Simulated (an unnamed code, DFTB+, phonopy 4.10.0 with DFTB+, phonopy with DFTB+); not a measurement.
# SrAl2 (Fd-3m): cheap methods against DFT phonons, part 2 of 2

Aim: how near do cheap force models come to DFT for the phonons of SrAl2 (Fd-3m)?

unnamed code; DFT PBEsol, scalar-relativistic, plane waves, PAW (first level; the others are named where they enter).

So far, highest frequency (cm⁻¹): step 5 (reference phonons by linear response, PBEsol) 303; step 7 (force constants by phonopy, DFTB+ GFN1-xTB) 266.

### Step 9. The level's own cell, DFTB+ GFN1-xTB

A level has its own equilibrium cell, which is sought here; levels that aren't relaxed below take the first one's cell. 

relax.py

```python
import os
import numpy as np
from ase.io import read, write
from ase.units import Rydberg
from ase.calculators.dftb import Dftb
from ase.constraints import FixSymmetry
from ase.optimize import BFGS
from ase.filters import FrechetCellFilter

def calculator(label):
    return Dftb(label=label, directory=label, kpts={'size': (8, 8, 8), 'gamma': True}, Hamiltonian_='xTB', Hamiltonian_Method='GFN1-xTB', Hamiltonian_SCCTolerance=1e-8, Hamiltonian_MaxSCCIterations=200, Hamiltonian_Filling='Fermi { Temperature [K] = 1160 }', Hamiltonian_Mixer='Broyden { MixingParameter = 0.1 }')

atoms = read('POSCAR')
atoms.set_constraint(FixSymmetry(atoms))
atoms.calc = calculator('relax')
opt = BFGS(FrechetCellFilter(atoms), trajectory='relax.traj')
if not opt.run(fmax=0.002, steps=60):
    raise RuntimeError('relaxation not converged')
print('cell', atoms.cell.cellpar().round(4), 'volume per atom', round(atoms.get_volume() / len(atoms), 4))
atoms.set_constraint()
if not os.environ.get('OMPI_COMM_WORLD_RANK', '0').strip('0'):
    write('POSCAR_relaxed', atoms, format='vasp', direct=True, parallel=False)
```

POSCAR

```
Sr Al
 1.0000000000000000
    -4.0982767539632237    0.0000000000000000    4.0982767539632237
    -0.0000000000000000    4.0982767539632237    4.0982767539632237
    -4.0982767539632237    4.0982767539632237    0.0000000000000000
 Sr  Al 
   2   4
Direct
  0.5000000000000000  0.5000000000000000  0.5000000000000000
  0.2500000000000000  0.2500000000000000  0.2500000000000000
  0.8749999999999997  0.3750000000000000  0.8750000000000001
  0.8749999999999999  0.8749999999999999  0.8749999999999999
  0.8749999999999999  0.8749999999999999  0.3750000000000000
  0.3750000000000000  0.8749999999999997  0.8750000000000001
```

On the command line:

```console
> OMP_NUM_THREADS=2 python relax.py
```

Relaxation path:

```
step  energy less that of the first step (eV)  volume (Å³)
   1                                   0.0000       137.67
   2                                  -0.0454       138.70
   3                                  -0.5944       153.29
   4                                  -1.0609       169.41
   5                                  -1.3140       187.23
   6                                  -1.3776       202.70
   7                                  -1.3779       206.20
   8                                  -1.3774       207.09
```

```
     cell as run  before  after   change
           a (Å)   5.796  6.641  +14.6 %
           b (Å)   5.796  6.641  +14.6 %
           c (Å)   5.796  6.641  +14.6 %
volume (Å³/atom)   22.94  34.52  +50.4 %
```

Final coordinates:

```cif
data_structure
_symmetry_space_group_name_H-M 'P 1'
_symmetry_Int_Tables_number 1
_cell_length_a 6.6409
_cell_length_b 6.6409
_cell_length_c 6.6409
_cell_angle_alpha 60.000
_cell_angle_beta 60.000
_cell_angle_gamma 60.000
_cell_volume 207.09
loop_
_atom_site_label
_atom_site_type_symbol
_atom_site_fract_x
_atom_site_fract_y
_atom_site_fract_z
_atom_site_occupancy
Sr1 Sr 0.50000 0.50000 0.50000 1
Sr2 Sr 0.25000 0.25000 0.25000 1
Al3 Al 0.87500 0.37500 0.87500 1
Al4 Al 0.87500 0.87500 0.87500 1
Al5 Al 0.87500 0.87500 0.37500 1
Al6 Al 0.37500 0.87500 0.87500 1
```

Worked out from the results:

```
volume per atom : 34.52 Å³
```

Its volume is 50.4 % above that of the first level.

### Step 10. Forces on displaced supercells, DFTB+ GFN1-xTB (own cell)

forces.py

```python
import os
import numpy as np
from ase.io import read, write
from ase.units import Rydberg
from ase.calculators.dftb import Dftb
from glob import glob

def calculator(label):
    return Dftb(label=label, directory=label, kpts={'size': (4, 4, 4), 'gamma': True}, Hamiltonian_='xTB', Hamiltonian_Method='GFN1-xTB', Hamiltonian_SCCTolerance=1e-8, Hamiltonian_MaxSCCIterations=200, Hamiltonian_Filling='Fermi { Temperature [K] = 1160 }', Hamiltonian_Mixer='Broyden { MixingParameter = 0.1 }')

forces = []
for name in sorted(glob('POSCAR-*')):
    atoms = read(name, format='vasp')
    atoms.calc = calculator(name.replace('POSCAR', 'disp'))
    forces.append(atoms.get_forces())
    print(name, 'energy', round(atoms.get_potential_energy(), 6), 'eV  largest force', round(float(abs(forces[-1]).max()), 5), 'eV/A', flush=True)
np.save('forces.npy', np.array(forces))
```

POSCAR

```
Sr Al
 1.0000000000000000
    -4.6958145999999985    0.0000000000000000    4.6958145999999994
     0.0000000000000000    4.6958145999999985    4.6958145999999985
    -4.6958145999999985    4.6958145999999994    0.0000000000000000
 Sr  Al 
   2   4
Direct
  0.5000000000000000  0.4999999999999999  0.5000000000000000
  0.2500000000000000  0.2499999999999999  0.2500000000000000
  0.8750000000000001  0.3750000000000000  0.8750000000000000
  0.8750000000000002  0.8750000000000000  0.8749999999999998
  0.8750000000000001  0.8750000000000002  0.3749999999999998
  0.3749999999999999  0.8750000000000000  0.8749999999999998
```

displace.py

```python
import phonopy
from phonopy.interface.calculator import read_crystal_structure, write_supercells_with_displacements
cell, info = read_crystal_structure('POSCAR', interface_mode='vasp')
ph = phonopy.Phonopy(cell, supercell_matrix=[2, 2, 2], primitive_matrix='P')
ph.generate_displacements(distance=0.01)
write_supercells_with_displacements('vasp', ph.supercell, ph.supercells_with_displacements)
ph.save('phonopy_disp.yaml')
print(len(ph.supercells_with_displacements), 'displaced supercells of', len(ph.supercell), 'atoms')
```

On the command line:

```console
> python displace.py
> OMP_NUM_THREADS=2 python forces.py
```

The largest force component is 0.0034 eV/Å; forces this small want a tight SCF.

### Step 11. Force constants by phonopy, DFTB+ GFN1-xTB (own cell)

phonons.py

```python
import numpy as np
import phonopy

ph = phonopy.load('phonopy_disp.yaml', produce_fc=False, is_nac=False)
f = np.load('forces.npy')
ph.forces = f - f.mean(axis=1, keepdims=True)
ph.produce_force_constants()
ph.symmetrize_force_constants()
ph.run_mesh([2, 2, 2], is_gamma_center=True)
m = ph.get_mesh_dict()
for q, w, x in zip(m['qpoints'], m['weights'], m['frequencies']):
    print('q', np.round(q, 4), 'weight', w, 'THz', np.round(x, 3))
ph.run_mesh([15, 15, 15], is_gamma_center=True)
ph.run_thermal_properties(temperatures=[100, 300], cutoff_frequency=0.05)
for t, F, S, C in zip(*ph.thermal_properties.thermal_properties):
    print(f'T {t:.0f} K  F {F:.3f} kJ/mol  S {S:.3f} J/K/mol  Cv {C:.3f} J/K/mol')
```

On the command line:

```console
> python phonons.py
```

Worked out from the results:

```
share of modes beyond 3i cm⁻¹ on the dense interpolated mesh       : 0.4353
lowest frequency on the path                                       : -112.1 cm⁻¹
highest optical zone-centre mode (no LO-TO term)                   : 63.98 cm⁻¹
lowest optical zone-centre mode                                    : -106.8 cm⁻¹
lowest mode on the q mesh (acoustic ones at the zone centre apart) : -106.8 cm⁻¹
```

No LO-TO term; unit eigenvectors of the mass-weighted matrix. The modes at Γ (shares of kinetic energy by element, %) (negative means imaginary):

```
mode  frequency (cm⁻¹)  symmetry  Sr %  Al %
   1            -106.8       T1u     1    99
   2            -106.8       T1u     1    99
   3            -106.8       T1u     1    99
   4             -82.3        Eu     0   100
   5             -82.3        Eu     0   100
   6             -73.6       A2u     0   100
   7               0.0       T1u    62    38
   8               0.0       T1u    62    38
   9               0.0       T1u    62    38
  10              42.6       T1u    37    63
  11              42.6       T1u    37    63
  12              42.6       T1u    37    63
  13              50.7       T2g   100     0
  14              50.7       T2g   100     0
  15              50.7       T2g   100     0
  16              64.0       T2u     0   100
  17              64.0       T2u     0   100
  18              64.0       T2u     0   100
```

Displacements in mode 2 (-106.8 cm⁻¹), the largest set to 1:
```
Sr1 -0.14  0.00  0.00
Sr2 -0.14  0.00  0.00
Al3  0.23  1.00  1.00
Al4  0.23 -1.00 -1.00
Al5  0.23 -1.00  1.00
Al6  0.23  1.00 -1.00
```

Displacements in mode 11 (42.6 cm⁻¹), the largest set to 1:
```
Sr1  0.43 -0.49 -0.28
Sr2  0.43 -0.49 -0.28
Al3 -0.92  0.84  0.43
Al4 -0.47  0.58  0.18
Al5 -0.63  0.75  0.72
Al6 -0.76  1.00  0.47
```

Frequencies (cm⁻¹) at each irreducible wavevector; negative means imaginary. Frequencies by wavevector:

```
q (fractions)  star  mode 1  mode 2  mode 3  mode 4  mode 16  mode 17  mode 18
        0 0 0     1  -106.8  -106.8  -106.8  -82.32    63.98    63.98    63.98
     -0.5 0 0     4  -105.5  -105.5  -104.6  -82.54    56.99    57.52       61
  -0.5 -0.5 0     3  -97.82  -97.82  -74.81  -74.81    54.98    63.98    63.98
```

Phonopy, no LO-TO term. The phonon branches at the labelled points (cm⁻¹):

```
    point  branch 1  branch 2  branch 3  branch 4  branch 15  branch 16  branch 17  branch 18
        Γ      -107      -107      -107       -82         51         64         64         64
  halfway      -108      -108       -91       -79         56         56         60         60
        X       -98       -98       -75       -75         55         55         64         64
  halfway      -100       -98       -74       -73         54         58         63         64
        U      -105       -98       -74       -70         54         60         62         63
jump to K      -105       -98       -74       -70         54         60         62         63
  halfway      -112      -102       -98       -74         53         54         59         60
        Γ      -107      -107      -107       -82         51         64         64         64
  halfway      -106      -106      -106       -75         53         57         57         62
        L      -106      -106      -105       -82         57         57         58         61
  halfway      -109      -102       -82       -74         58         58         59         62
        W      -101      -101       -69       -69         57         57         63         63
  halfway      -100      -100       -73       -73         57         57         63         63
        X       -98       -98       -75       -75         55         55         64         64
```

Phonopy on the run's constants, 11x11x11 mesh, Gaussian sigma 2.0 cm-1. Table of phonon density of states by wavenumber; read off at these points; values in 1/cm⁻¹/cell:

```
wavenumber (cm⁻¹)       Al       Sr
           -120.0   5.8e-6        0
           -115.0  0.00700   1.8e-4
           -110.0    0.121  0.00263
           -105.8    0.160  0.00249
           -105.0    0.159  0.00224
           -100.0    0.138   9.4e-4
            -95.0   0.0322   2.6e-4
            -90.0   0.0282   2.4e-4
            -85.0   0.0279   3.1e-4
            -80.0   0.0794  0.00153
            -75.0    0.176  0.00481
            -73.4    0.186  0.00513
            -70.0    0.116  0.00279
            -65.0   0.0756  0.00140
            -60.0   0.0841  0.00192
            -55.0   0.0531  0.00152
            -50.0   0.0318   8.4e-4
            -45.0   0.0270  0.00117
            -40.0   0.0229  0.00116
            -35.0   0.0570   0.0115
            -32.4   0.0797    0.024
            -30.0   0.0657   0.0243
            -25.0   0.0549   0.0257
            -20.0   0.0303   0.0255
            -15.0   0.0220   0.0313
            -10.0  0.00731   0.0109
             -5.0   6.8e-4   0.0016
              0.0  0.00334  0.00544
              5.0  0.00615   0.0126
             10.0   0.0108   0.0230
             15.0  0.00765   0.0278
             20.0   0.0240   0.0624
             25.0   0.0364   0.0829
             30.0   0.0472    0.103
             35.0   0.0773    0.112
             40.0   0.0953    0.102
             45.0   0.0768   0.0485
             50.0   0.0891    0.111
             55.0    0.186    0.179
             56.0    0.227    0.182
             58.5    0.301    0.170
             60.0    0.282    0.143
             65.0   0.0457   0.0277
             70.0   1.4e-4   1.0e-4
             75.0        0        0
```

The thermal lines of the log leave the imaginary modes out and are not taken as results.

The highest mode goes from 303 cm⁻¹ in the first level to 64 cm⁻¹, in a cell 50.4 % larger, which alone would push it that way. An imaginary mode of 107i cm⁻¹ appears.

### Step 12. Side by side: unnamed-code PBEsol and DFTB+ GFN1-xTB (own cell)

Modes are paired by rank here, not by symmetry.

Worked out from the results:

| Property | Result |
| --- | --- |
| root-mean-square difference | 183.5 cm⁻¹ |
| largest difference | 239.7 cm⁻¹ |
| root-mean-square difference on the path | 175.3 cm⁻¹ |
| largest difference on the path | 238.7 cm⁻¹ |

The 12 of 51 modes that differ most. Frequencies side by side:

```
q (reciprocal lattice)  mode  unnamed PBEsol (cm⁻¹)  DFTB+ GFN1-xTB (own cell) (cm⁻¹)
                 0 0 0     4                 131.7                            -106.8
                 0 0 0     5                 131.7                            -106.8
                 0 0 0     6                 131.7                            -106.8
                 0 0 0     7                 157.3                            -82.32
                 0 0 0     8                 157.3                            -82.32
                 0 0 0     9                 157.3                            -73.64
                 0 0 0    18                   303                             63.98
              0 0 -0.5     1                 96.67                            -105.5
              0 0 -0.5     2                 96.67                            -105.5
              0 0 -0.5     3                   105                            -104.6
              0 0 -0.5     6                 135.7                             -62.5
              0 0 -0.5    18                 277.6                                61
```

Lines: unnamed-code PBEsol. The phonon branches at the labelled points (cm⁻¹):

```
  point  branch 1  branch 2  branch 3  branch 4  branch 15  branch 16  branch 17  branch 18
      Γ         0         0         0       132        228        228        228        303
halfway        67        67        98       116        226        226        228        286
      X        99        99       113       113        218        218        248        248
halfway        99       100       109       112        216        218        245        250
      U        99       100       108       109        214        218        240        257
      K        99       100       108       109        214        218        240        257
halfway        68        71       105       115        224        224        229        286
      Γ         0         0         0       132        228        228        228        303
halfway        58        58        92       122        226        226        227        291
      L        97        97       105       105        214        223        223        278
halfway        97        98       105       109        217        220        230        269
      W        99        99       108       108        214        214        248        248
halfway        99        99       109       109        216        216        248        248
      X        99        99       113       113        218        218        248        248
```

The same for DFTB+ GFN1-xTB (own cell):

```
point  branch 1  branch 2  branch 3  branch 4  branch 15  branch 16  branch 17  branch 18
    Γ      -107      -107      -107       -82         51         64         64         64
    X       -98       -98       -75       -75         55         55         64         64
    U      -105       -98       -74       -70         54         60         62         63
    K      -105       -98       -74       -70         54         60         62         63
    Γ      -107      -107      -107       -82         51         64         64         64
    L      -106      -106      -105       -82         57         57         58         61
    W      -101      -101       -69       -69         57         57         63         63
    X       -98       -98       -75       -75         55         55         64         64
```

Differences on the mesh leave out the acoustic modes at Γ and count each listed wavevector once.

The largest difference on the solved modes is 239.7 cm⁻¹, 79 % of the first level's highest frequency, between 157 and 82i cm⁻¹ as paired by rank.

### Step 13. The level's own cell, DFTB+ GFN2-xTB

A level has its own equilibrium cell, which is sought here; levels that aren't relaxed below take the first one's cell. Extended tight binding keeps a minimal basis and fitted matrix elements, to save cost against DFT; its parameters were fitted to molecules.

This step: GFN2-xTB tight binding, periodic (DFTB+ 25.1).

relax.py, as its differences from that of step 9:

```diff
@@ -10,3 +10,3 @@
 def calculator(label):
-    return Dftb(label=label, directory=label, kpts={'size': (8, 8, 8), 'gamma': True}, Hamiltonian_='xTB', Hamiltonian_Method='GFN1-xTB', Hamiltonian_SCCTolerance=1e-8, Hamiltonian_MaxSCCIterations=200, Hamiltonian_Filling='Fermi { Temperature [K] = 1160 }', Hamiltonian_Mixer='Broyden { MixingParameter = 0.1 }')
+    return Dftb(label=label, directory=label, kpts={'size': (8, 8, 8), 'gamma': True}, Hamiltonian_='xTB', Hamiltonian_Method='GFN2-xTB', Hamiltonian_SCCTolerance=1e-8, Hamiltonian_MaxSCCIterations=200, Hamiltonian_Filling='Fermi { Temperature [K] = 1160 }', Hamiltonian_Mixer='Broyden { MixingParameter = 0.1 }')
```

POSCAR

```
Sr Al
 1.0000000000000000
    -4.0982767539632237    0.0000000000000000    4.0982767539632237
    -0.0000000000000000    4.0982767539632237    4.0982767539632237
    -4.0982767539632237    4.0982767539632237    0.0000000000000000
 Sr  Al 
   2   4
Direct
  0.5000000000000000  0.5000000000000000  0.5000000000000000
  0.2500000000000000  0.2500000000000000  0.2500000000000000
  0.8749999999999997  0.3750000000000000  0.8750000000000001
  0.8749999999999999  0.8749999999999999  0.8749999999999999
  0.8749999999999999  0.8749999999999999  0.3750000000000000
  0.3750000000000000  0.8749999999999997  0.8750000000000001
```

On the command line:

```console
> OMP_NUM_THREADS=2 python relax.py
```

The run stopped without converging: “ase.calculators.calculator.CalculationFailed”.

The self-consistent cycle didn't settle within its iterations, so this level gives no phonons.

### Step 14. The ladder

Results are set side by side.

No LO-TO term in any row. Ladder, by row:

```
                    level  volume (Å³/atom)  highest (cm⁻¹)  mean of the real modes (cm⁻¹)  deepest imaginary point, path included (cm⁻¹; 0: none)  zero-point energy (eV/cell)  CPU time (s)
           unnamed PBEsol             22.95             303                            172                                                       0                       0.1919         153.4
           DFTB+ GFN1-xTB             22.95           266.3                          130.7                                                  -327.6                            –             –
DFTB+ GFN1-xTB (own cell)             34.52              64                           44.9                                                  -112.1                            –             –
```

The highest mode spans 64.0 to 303.0 cm⁻¹ over the rows.

### Step 15. Results

| Property | Result |
| --- | --- |
| space group after relaxation | Fd-3m |
| volume per atom | 22.9 Å³ |
| highest optical zone-centre mode (no LO-TO term) (first level) | 303 cm⁻¹ |
| lowest mode on the q mesh (acoustic ones at the zone centre apart) (first level) | 96.7 cm⁻¹ |
| zero-point energy per atom (first level) | 32.0 meV |
| heat capacity at 300 K (first level) | 23.5 J/(mol atoms K) |
| highest frequency, unnamed-code PBEsol | 303 cm⁻¹ |
| highest frequency, DFTB+ GFN1-xTB | 266.3 cm⁻¹ |
| highest frequency, DFTB+ GFN1-xTB (own cell) | 64 cm⁻¹ |

In the first level's cell, DFTB+ GFN1-xTB misses unnamed-code PBEsol by 33 % of its highest frequency (root mean square). Each in its own relaxed cell, DFTB+ GFN1-xTB misses unnamed-code PBEsol by 61 % of its highest frequency (root mean square). With unnamed-code PBEsol, SrAl2 is stable on the wavevectors solved, and its spectrum reaches 303 cm⁻¹. Imaginary modes count as negative numbers here; near zero a small change of the force constants moves a frequency far, so these shares overstate differences in soft modes and another measure could rank the levels otherwise. Where modes are paired by rank, a crossing of modes can hide larger changes than these shares show. No phonons were obtained from DFTB+ GFN2-xTB. On stability, DFTB+ GFN1-xTB and DFTB+ GFN1-xTB (own cell) disagree with the reference. Fitted and semiempirical models are trusted only near the systems that they were fitted to. These are harmonic frequencies at zero temperature: anharmonic shifts and linewidths and thermal expansion are left out. In a metal the frequencies hang on the k mesh and the smearing, most of all near Kohn anomalies. The structure comes from a database and need not be the phase that is stable at ambient conditions.

[Host names and launcher messages were left out of these logs when they were recorded.]

[Logs are printed without paths, hosts, clocks, repeated set-up lines and the standing remarks that a program may print on its own settings, such as how far it seeks lower states.]

[Hosts, paths, dates, database ids (printed as entryN), source tags and the programs' standing remarks are cut or masked in the printed files.]
